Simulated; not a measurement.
# Optical response of ZnO (zincite)

Aim: the dielectric function of ZnO (zincite), and the optical constants that follow from it.

Calculated with an electronic-structure code; DFT, PBE, plane-wave PAW, default files, scalar-relativistic, independent-particle optical response without local fields.

The experiments to compare with:

“Band structure of ZnO from resonant x-ray emission spectroscopy” (2008, arxiv:0805.4641) quotes from earlier work for ZnO, wurtzite (bulk crystal): band gap (fundamental direct gap at Gamma, experimental literature value) 3.4 eV [Rounded literature value quoted in passing for comparison with theory; sample, method and …].

## 1. Set-up

The structure is hexagonal, space group P6_3mc (No. 186). Conventional cell: a = 3.249 Å, b = 3.249 Å, c = 5.206 Å, α = 90.00°, β = 90.00°, γ = 120.00°. Nearest to Zn lie 4 O at 1.97 to 1.98 Å. Nearest to O lie 4 Zn at 1.97 to 1.98 Å. Farther neighbours and most contacts between anions are not listed.

## 2. Ground state and bands

First the ground state: is it a metal or has it a gap?

This step: DFT, PBE, plane-wave PAW, default files, scalar-relativistic, ground state.

input.yaml reads:

```yaml
crystal:
  lattice:
    - [3.249308, 0.0, 0.0]
    - [-1.624654, 2.8139832727, 0.0]
    - [0.0, 0.0, 5.205709]
  atoms:
    - { symbol: Zn, position: [0.6666666667, 0.3333333333, 0.0] }
    - { symbol: Zn, position: [0.3333333333, 0.6666666667, 0.5] }
    - { symbol: O, position: [0.3333333333, 0.6666666667, 0.87901] }
    - { symbol: O, position: [0.6666666667, 0.3333333333, 0.37901] }
kpoints:
  mp_grid: { grid: [8, 8, 5] }
  band_path:
    path:
      - [[0.0, 0.0, 0.0], [0.5, 0.0, 0.0], [0.33333333, 0.33333333, 0.0], [0.0, 0.0, 0.0], [0.0, 0.0, 0.5], [0.5, 0.0, 0.5], [0.33333333, 0.33333333, 0.5], [0.0, 0.0, 0.5]]
      - [[0.5, 0.0, 0.5], [0.5, 0.0, 0.0]]
      - [[0.33333333, 0.33333333, 0.0], [0.33333333, 0.33333333, 0.5]]
    npoints: 7
scf:
  occupations: { method: fermi_dirac, width: 0.05 }
  n_extra_bands: 8
hamiltonian:
  xc: pbe
  pseudopotentials: { kind: paw }
output:
  forces: true
  stress: true
  populations: true
  write_bands: true
  write_density: true
  write_potential: true
  elf: true
  volumetric_format: npy
```

Run with:

```console
> dft run input.yaml --threads 4 --pin off --max-ram 8192MiB --backend cpu --events-out ev --progress --plain --runs-dir out
```

Numbers of over 12 decimals in the logs are rounded to 6 here.

Log:

```text
scf.n_extra_bands = 8 over 18 filled bands (N_el = 36.0): the run solves 26 bands
Engine: dft, aarch64-unknown-linux-gnu
Pseudopotentials: kind: paw
Pseudopotential: Zn, paw, valence charge 12, recommended cutoff 420 eV (normal), Zn.paw
Pseudopotential: O, paw, valence charge 6, recommended cutoff 420 eV (normal), O.paw
Functional definition: PBE
  parameter kappa = 0.804
  parameter beta = 0.066725
  exchange = pbe_x(kappa = kappa, mu = beta*pi^2/3)
  correlation = pbe_c(beta = beta)
Crystal: 4 atoms, lattice volume = 47.598 Å³
Basis set: ecut = 420 eV, 941 PW (Γ), exchange–correlation on 48×48×72 points (8 copies of the dense FFT grid, shifted against one another)
Bands: 26, of which v1, the nominal top of the filled ones, is band 18 counted from 1 (17 counted from 0)
Symmetry: 12 space group operations
Space group: P63mc (ITA 186), of the structure as read, at distance tolerance 3.6e-5 Å
k-points: 30 of 320 (time reversal used)
Non-local potential: Zn, projectors of the file, l = 0: 2, l = 1: 2, l = 2: 3, l = 3: 1
Non-local potential: O, projectors of the file, l = 0: 2, l = 1: 2, l = 2: 1
PAW form: soft (Blöchl's): semilocal exchange-correlation on the pseudo side does not see the compensation charge
PAW one-centre angular grid: Zn, 590 points (default); XC on 64 Gauss nodes
PAW one-centre angular grid: O, 110 points (default); XC on 64 Gauss nodes
Initial density: superposition of atomic densities (neutral atoms: chi_scale 0, normalization atom), corrected by the library's trained network
Initial wavefunctions: pseudopotential atomic-orbital guess
Functional: x = pbe(κ = 0.804, μ = 0.219515), c = pbe(β = 0.066725)
SCF iter   1: F=—  HF=-7773.664881 eV  |F-HF|=—  |Δ(HF+E_count)|=         —  Δρ=6.64e-4  dr2=6.39e-5  ethr=1.77e-3  ⟨swp⟩=6.2  Hψ=3665  notcnv=0  defer=2
preconditioner: auto → Resta (q_TF=auto, 2.604 Å⁻¹)  ε∞=5.4  [insulator: Δε(μ)=0.806 eV  Ē_g=15.321 eV  σ=0.050 eV  W_gap=1.00  n_scr=22 (ndim 8)  ℏωp=32.3 eV  f_vac=0.035  D(μ)=0.00/eV (n_scr^D=0)  ε∞_Penn≈5.4]
SCF iter   2: F=—  HF=-7773.666006 eV  |F-HF|=—  |Δ(HF+E_count)|=   1.12e-3  Δρ=4.02e-4  dr2=2.56e-5  ethr=1.77e-7  ⟨swp⟩=2.9  Hψ=1787  notcnv=0  defer=21
SCF iter   3: F=—  HF=-7773.666088 eV  |F-HF|=—  |Δ(HF+E_count)|=   8.26e-5  Δρ=2.25e-4  dr2=1.05e-5  ethr=7.10e-8  ⟨swp⟩=2.0  Hψ=1168  notcnv=0  defer=21
SCF iter   4: F=—  HF=-7773.666129 eV  |F-HF|=—  |Δ(HF+E_count)|=   4.10e-5  Δρ=7.50e-5  dr2=1.91e-6  ethr=2.91e-8  ⟨swp⟩=2.0  Hψ=1225  notcnv=0  defer=21
SCF iter   5: F=—  HF=-7773.666130 eV  |F-HF|=—  |Δ(HF+E_count)|=   1.83e-7  Δρ=2.21e-5  dr2=1.82e-7  ethr=5.30e-9  ⟨swp⟩=2.2  Hψ=1215  notcnv=0  defer=21
SCF iter   6: F=-7773.666130 eV  HF=-7773.666130 eV  |F-HF|=8.24e-8  |Δ(HF+E_count)|=   1.58e-7  Δρ=1.04e-5  dr2=2.65e-8  ethr=2.78e-10  ⟨swp⟩=11.1  Hψ=5425  notcnv=0
SCF 1 converged in 6 iterations: F = -7773.666130 eV  dr2 = 2.65e-8
  greatest PAW one-centre occupation: 0.987 electrons in one spin orbital (limit 2), on the Zn atom at site 0 (counted from 0), in its partial waves of l = 2
NSCF: frozen V_eff on 66 k-points
SCF converged after 6 iterations
Free energy (F): -7773.666130 eV
Harris-Foulkes:  -7773.666130 eV  (|F-HF|=8.24e-8)
Internal energy: -7773.666126 eV  (E = F + TS)
E sigma→0 (E₀):  -7773.666128 eV
Entropy (-TS):   -0.000004 eV (-0.001 meV/atom)
Fermi energy:    7.660552 eV
--- Per-component energies (eV) ---
  E_band       = 65.625125
  E_kinetic    = 611.975419
  E_local      = -4003.451778  (includes V_loc(G=0)·N_el)
  E_nonlocal   = 1335.429909
  E_hartree    = 1645.555360
  E_xc         = -420.048686
  E_vxc        = -289.986757  (∫ρ·V_xc dr)
  E_paw        = -3980.535848  (= ΣΔE_a)
  E_vpaw       = -879.459707  (= ΣTr[D̂ρ^β])
  E_aug_tail   = 0.004244  (compensation charges beyond the density's cutoff)
  E_ewald      = -2962.594745
  E_smearing   = -0.000004  (= −TS)
  E_closure    = -0.000000  (closes the sum)
  Σ components = -7773.666130   (vs F -7773.666130, Δ=0.00e0)
--- Forces (eV/Å), atoms counted from 1 ---
  atom   1  Zn    -0.00000000     0.00000000    -0.06989285
  atom   2  Zn     0.00000000    -0.00000000    -0.06989285
  atom   3  O     -0.00000000     0.00000000     0.06989446
  atom   4  O      0.00000000    -0.00000000     0.06989446
  max |Σ_I F_I| component: 3.23e-6 eV/Å
--- Stress (GPa, compression-positive) ---
        4.344859       0.000000      -0.000000
        0.000000       4.344859       0.000000
        0.000000      -0.000000       6.051111
  P = ⅓ Tr σ = 4.9136 GPa (49.136 kbar)
--- Band table (eV; the first three rows and the last of 30) ---
  k-point 0: bands = [... 14 lower, 6.4118, 7.1495, 7.2220, 7.2220, 8.0264, 12.4529, 15.4878, 20.0995, ... 4 higher]
  k-point 1: bands = [... 14 lower, 6.4907, 6.4907, 7.1461, 7.1461, 8.8641, 12.1202, 15.7889, 20.0909, ... 4 higher]
  k-point 2: bands = [... 14 lower, 6.6962, 6.6962, 6.9467, 6.9467, 10.0895, 11.2530, 16.6823, 18.1723, ... 4 higher]
  k-point 29: bands = [... 14 lower, 4.4221, 4.9905, 5.8291, 6.0236, 14.3138, 14.6605, 15.4610, 15.9028, ... 4 higher]
--- Löwdin populations: 4 sites ---
  site symbol       q [e]
     0     Zn     10.5733
     1     Zn     10.5733
     2      O      7.2544
     3      O      7.2544
  spilling = 0.009577 (of n_electrons = 36.000000)
```

It took 2.5 s on 4 threads of Arm Neoverse V2, shared host; peak memory 0.37 GiB.

Read-outs, printed or worked out from the files:

```
free energy                  : -7773.6661 eV
Fermi energy                 : 7.661 eV
gap by band count            : 0.8044 eV
electrons                    : 36
symmetry operations          : 12
pressure                     : 4.914 GPa
volume                       : 47.60 Å³
gap on the path              : 0.8044 eV
least direct gap on the path : 0.8044 eV
```

There is a gap, 0.80 eV on the path, so no carriers' term is needed. The cell is left with a pressure of 4.9 GPa and forces up to 0.07 eV/Å, as it stands unrelaxed at this level.

The electronic bands at the labelled points (eV, zero at the Fermi level; v1 is the highest filled band, c1 the lowest empty one):

```tsv
point	v4	v3	v2	v1	c1	c2	c3	c4
Γ	-1.25	-0.51	-0.44	-0.44	0.37	4.79	7.83	12.44
0.43 of the way	-1.89	-1.79	-0.82	-0.74	2.40	6.27	7.78	9.67
M	-3.26	-2.71	-1.72	-1.26	5.35	6.44	7.20	8.06
0.43 of the way	-3.49	-2.84	-1.90	-1.55	5.87	6.90	7.23	8.09
K	-3.96	-2.35	-2.35	-2.14	7.26	7.26	7.27	7.71
0.43 of the way	-3.01	-2.46	-1.26	-1.21	3.97	7.19	8.04	8.63
Γ	-1.25	-0.51	-0.44	-0.44	0.37	4.79	7.83	12.44
0.57 of the way	-1.09	-1.09	-0.59	-0.59	1.72	4.14	8.44	11.59
A	-0.84	-0.84	-0.84	-0.84	3.03	3.03	9.69	9.69
0.43 of the way	-1.64	-1.64	-1.25	-1.25	4.10	4.10	9.26	9.26
L	-1.94	-1.94	-1.79	-1.79	5.30	5.30	7.99	7.99
0.43 of the way	-2.43	-2.43	-1.70	-1.70	5.88	5.88	8.03	8.03
H	-3.11	-3.11	-1.66	-1.66	7.58	7.58	7.60	7.60
0.43 of the way	-2.02	-2.02	-1.70	-1.70	5.10	5.10	8.72	8.72
A	-0.84	-0.84	-0.84	-0.84	3.03	3.03	9.69	9.69
jump to L	-1.94	-1.94	-1.79	-1.79	5.30	5.30	7.99	7.99
0.57 of the way	-2.80	-2.53	-1.58	-1.41	5.11	6.17	7.50	8.13
M	-3.26	-2.71	-1.72	-1.26	5.35	6.44	7.20	8.06
jump to K	-3.96	-2.35	-2.35	-2.14	7.26	7.26	7.27	7.71
0.43 of the way	-3.92	-2.36	-2.08	-2.08	7.33	7.33	7.36	7.69
H	-3.11	-3.11	-1.66	-1.66	7.58	7.58	7.60	7.60
```

ELF in the ac plane at fractional y = 0.333, with atoms of Zn and O within 0.2 Å of it. It is the smooth field of the valence electrons, not physical close to the nuclei.

Values, 22 rows by 14 columns, each cell a mean:
```
0.20 0.38 0.48 0.45 0.30 0.16 0.13 0.06 0.01 0.00 0.00 0.03 0.10 0.14
0.27 0.47 0.56 0.54 0.39 0.20 0.14 0.11 0.06 0.03 0.04 0.08 0.13 0.14
0.33 0.51 0.58 0.55 0.44 0.24 0.15 0.15 0.14 0.13 0.14 0.15 0.14 0.15
0.34 0.48 0.53 0.52 0.42 0.25 0.15 0.14 0.16 0.18 0.17 0.15 0.12 0.17
0.26 0.36 0.41 0.40 0.32 0.20 0.13 0.10 0.11 0.12 0.12 0.10 0.10 0.15
0.15 0.21 0.24 0.23 0.19 0.12 0.08 0.06 0.06 0.06 0.06 0.06 0.06 0.09
0.10 0.12 0.13 0.13 0.11 0.08 0.06 0.04 0.04 0.04 0.04 0.04 0.05 0.06
0.09 0.11 0.12 0.12 0.10 0.08 0.07 0.07 0.08 0.09 0.09 0.08 0.07 0.07
0.11 0.14 0.16 0.15 0.13 0.11 0.13 0.19 0.27 0.31 0.30 0.23 0.16 0.11
0.13 0.16 0.18 0.17 0.15 0.15 0.26 0.45 0.59 0.64 0.62 0.53 0.36 0.18
0.14 0.15 0.17 0.16 0.15 0.21 0.43 0.67 0.77 0.78 0.78 0.74 0.58 0.30
0.16 0.14 0.15 0.15 0.15 0.30 0.60 0.78 0.79 0.73 0.76 0.80 0.73 0.45
0.21 0.13 0.13 0.13 0.17 0.39 0.70 0.80 0.68 0.48 0.57 0.76 0.79 0.58
0.27 0.12 0.10 0.11 0.19 0.47 0.73 0.79 0.62 0.36 0.47 0.72 0.79 0.64
0.28 0.12 0.08 0.09 0.19 0.45 0.70 0.79 0.74 0.63 0.68 0.78 0.77 0.61
0.22 0.09 0.06 0.07 0.15 0.36 0.60 0.75 0.80 0.81 0.81 0.79 0.69 0.49
0.14 0.06 0.04 0.05 0.09 0.22 0.39 0.53 0.63 0.67 0.65 0.58 0.47 0.31
0.08 0.05 0.03 0.04 0.06 0.12 0.17 0.21 0.24 0.25 0.25 0.22 0.19 0.14
0.09 0.06 0.05 0.05 0.07 0.11 0.13 0.14 0.13 0.12 0.12 0.14 0.14 0.12
0.11 0.10 0.10 0.10 0.10 0.13 0.16 0.12 0.06 0.03 0.05 0.09 0.15 0.15
0.13 0.15 0.18 0.18 0.14 0.14 0.15 0.07 0.02 0.00 0.01 0.04 0.12 0.16
0.15 0.24 0.32 0.30 0.20 0.15 0.13 0.05 0.01 0.00 0.00 0.02 0.09 0.15
```
Atoms in or near the plane, at fractional coordinates: Zn at (0.67, 0.00), O at (0.67, 0.38).

Valence density in the ac plane at fractional y = 0.333, with atoms of Zn and O within 0.2 Å of it. It is the smooth field of the valence electrons, not physical close to the nuclei.

Ten steps, logarithmic in the rise over the least value, from '0' (0 e/Å³) to '9' (40 e/Å³):
```
11111111357987421
11111111235665321
11111111123333211
01111100111221100
00111000000110000
00000000000000000
00000000000000000
00000000000000000
00000000000000000
00000000000000000
00000000000000000
00111000011111000
01111101112222110
11111111223443211
11111111245554321
10000012345665421
10000012345665421
00000011345655421
00000001234544321
00000000123332210
00000000112221100
00000000011111100
00000000112221100
00000000123333210
00000001235665321
00000001357987421
00000011368997521
```
Atoms in or near the plane, at fractional coordinates: Zn at (0.67, 0.00), O at (0.67, 0.38).

## 3. Spectrum

The spectrum is a sum over vertical transitions between filled and empty bands at the fixed density, so many empty bands are needed.

This step: DFT, PBE, plane-wave PAW, default files, scalar-relativistic, independent-particle optical response without local fields.

input.yaml, the sections that differ from step 2:

```yaml
kpoints:
  mp_grid: { grid: [8, 8, 5] }
scf:
  occupations: { method: fixed }
output:
  optics:
    e_range: [0, 20]
    de: 0.05
    sigma: 0.1
    nscf_kmesh: { grid: [12, 12, 6] }
    bands: { spectra_wanted_up_to: 20 }
# crystal, hamiltonian: as in step 2
```

Log:

```text
[...]
Crystal: 4 atoms, lattice volume = 47.598 Å³
Basis set: ecut = 420 eV, 941 PW (Γ)
Bands: 22, of which v1, the nominal top of the filled ones, is band 18 counted from 1 (17 counted from 0)
Symmetry: 12 space group operations
[...]
k-points: 30 of 320 (time reversal used)
[...]
SCF iter   1: F=—  HF=-7773.665020 eV  |F-HF|=—  |Δ(HF+E_count)|=         —  Δρ=6.65e-4  dr2=6.44e-5  ethr=1.77e-3  ⟨swp⟩=5.2  Hψ=2698  notcnv=0  defer=54
[...]
SCF iter   9: F=-7773.666217 eV  HF=-7773.666217 eV  |F-HF|=5.46e-12  |Δ(HF+E_count)|=  1.82e-10  Δρ=1.08e-7  dr2=4.67e-12  ethr=1.00e-12  ⟨swp⟩=3.3  Hψ=2724  notcnv=0
SCF 1 converged in 9 iterations: F = -7773.666217 eV  dr2 = 4.67e-12
[...]
NSCF: frozen V_eff on 76 k-points
output.optics: what the bands over the 44 summed would add to eps1, eps2 and the energy-loss function is held between a lower and an upper bound (8 Lanczos steps). eps1, eps2 and their loss function (loss_summed_bands) are given on every row as the summed bands alone make them. Along an axis, on a row where the two bounds hold the loss function to about 1 % of the greater of itself and 0.5 % of |1/eps|, its cell (loss_completed) is given, with the completed eps1 and eps2 that it is formed of (a cell that is left empty reads nan in the table and null in the record). The two bounds hold it so along every axis on all 401 rows up to 20.000 eV. [rest of the remark cut]
SCF converged after 9 iterations
Free energy (F): -7773.666217 eV
[...]
Internal energy: -7773.666217 eV  (E = F + TS)
E sigma→0 (E₀):  -7773.666217 eV
Fermi energy:    7.222036 eV
[...]
--- Band table (eV; the first three rows and the last of 30) ---
  k-point 0: bands = [... 14 lower, 6.4118, 7.1495, 7.2220, 7.2220, 8.0265, 12.4529, 15.4879, 20.0995]
  k-point 1: bands = [... 14 lower, 6.4907, 6.4907, 7.1461, 7.1461, 8.8641, 12.1202, 15.7890, 20.0908]
  k-point 2: bands = [... 14 lower, 6.6962, 6.6962, 6.9467, 6.9467, 10.0895, 11.2530, 16.6823, 18.1723]
  k-point 29: bands = [... 14 lower, 4.4222, 4.9905, 5.8291, 6.0236, 14.3139, 14.6606, 15.4611, 15.9029]
```

Elapsed: 42 s, on 4 threads; peak memory 0.96 GiB; 2.7 min of CPU time.

Numbers from this step:

| Item | Value |
| --- | --- |
| electronic dielectric constant ε∞, mean over x, y and z (by symmetry where fewer were run) | 5.203 |
| absorption onset, first axis (α over 10⁴ cm⁻¹, or the direct gap if that lies higher) | 0.8340 eV |
| main peak of Im epsilon, first axis | 10.18 eV |
| photocurrent from vertical transitions in a film 500 nm thick on a perfect mirror (two passes), AM1.5G, no front reflection, all carriers collected | 52.60 mA/cm² |
| least direct gap on the mesh | 0.8044 eV |
| bands summed | 44 |
| spectra valid up to | 31.87 eV |
| program's estimate of the k-sum error in Im epsilon | 0.03 % |
| electrons in the f-sum | 14.77 |

(Continued in part 2 of 2.)

[Logs are printed without paths, hosts, clocks, repeated set-up lines and the standing remarks that a program may print on its own settings, such as how far it seeks lower states.]

[Hosts, paths, dates, database ids (printed as entryN), source tags and the programs' standing remarks are cut or masked in the printed files.]
